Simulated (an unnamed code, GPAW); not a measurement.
# From spin parameters to the magnetic ion

A 3d ion replaces Ti in TiO2, and the cell's charge is +0. A calculation (PBE+U, spin-orbit coupling in second variation, the unnamed code) gives:

* S: 1/2
* g: 1.8804, 1.8847, 1.9470
* moment in its sphere: 0.82 μB

Q: Name the magnetic ion and its oxidation state.

The centre is V⁴⁺ on a Ti site. The spin sits on V, with 6 O at 1.93 to 1.95 Å round it. The site and the cell's charge make the ion 4+. The high-spin ion of that charge with S = 1/2 in this row is V⁴⁺ d¹. Low-spin ions are left aside. The shift is negative: in a shell less than half full the orbital moment opposes the spin. This ion's orbital ground state is degenerate or nearly so in a regular site, where one determinant with spin-orbit coupling in second variation is unsure and g hangs on the level.

Measured cost of this study's runs, whether or not they are used above, on shared hosts:

| program | run | level | formula | atoms | k-mesh | cutoff | hardware | runs | wall time |
| --- | --- | --- | --- | --- | --- | --- | --- | --- | --- |
| unnamed code | relaxation of atoms and fields at the nuclei | PBE+U, spin-polarised | Ti7VO16 | 24 | 2×2×2 | 420 eV | 8 threads of Arm Neoverse V2 | 1 | 10 s |
| unnamed code | SCF, magnetic anisotropy and fields at the nuclei | PBE+U, spin-polarised | Ti7VO16 | 24 | 2×2×2 to 3×3×3 | 420 eV to 1410 eV | 8 threads of Arm Neoverse V2 | 7 | 59 to 80 s each |
| unnamed code | relaxation of atoms and fields at the nuclei | PBE+U, spin-polarised | Ti3VO8 | 12 | 2×2×2 | 420 eV | 8 threads of Arm Neoverse V2 | 1 | 4.7 s |
| unnamed code | SCF, magnetic anisotropy and fields at the nuclei | PBE+U, spin-polarised | Ti3VO8 | 12 | 3×3×2 | 420 eV | 8 threads of Arm Neoverse V2 | 1 | 28 s |
| unnamed code | SCF, magnetic anisotropy and fields at the nuclei | PBE, spin-polarised | Ti7VO16 | 24 | 3×3×3 | 420 eV | 8 threads of Arm Neoverse V2 | 1 | 64 s |
| unnamed code | SCF, magnetic anisotropy and fields at the nuclei | LDA, spin-polarised | Ti7VO16 | 24 | 3×3×3 | 420 eV | 8 threads of Arm Neoverse V2 | 1 | 25 s |
| unnamed code | SCF, magnetic anisotropy and fields at the nuclei (altered settings) | PBE+U, spin-polarised | Ti7VO16 | 24 | 3×3×3 | 200 eV to 420 eV | 8 threads of Arm Neoverse V2 | 2 | 55 to 66 s each |
| unnamed code | SCF, magnetic anisotropy and fields at the nuclei | PBEsol+U, spin-polarised | Ti7VO16 | 24 | 3×3×3 | 420 eV | 8 threads of Arm Neoverse V2 | 1 | 66 s |
| unnamed code | SCF and fields at the nuclei | HSE06, spin-polarised | Ti7VO16 | 24 | 2×2×2 | 420 eV | 8 threads of Arm Neoverse V2 | 1 | 1.8 min |

[Hosts, paths, dates, database ids (printed as entryN), source tags and the programs' standing remarks are cut or masked in the printed files.]
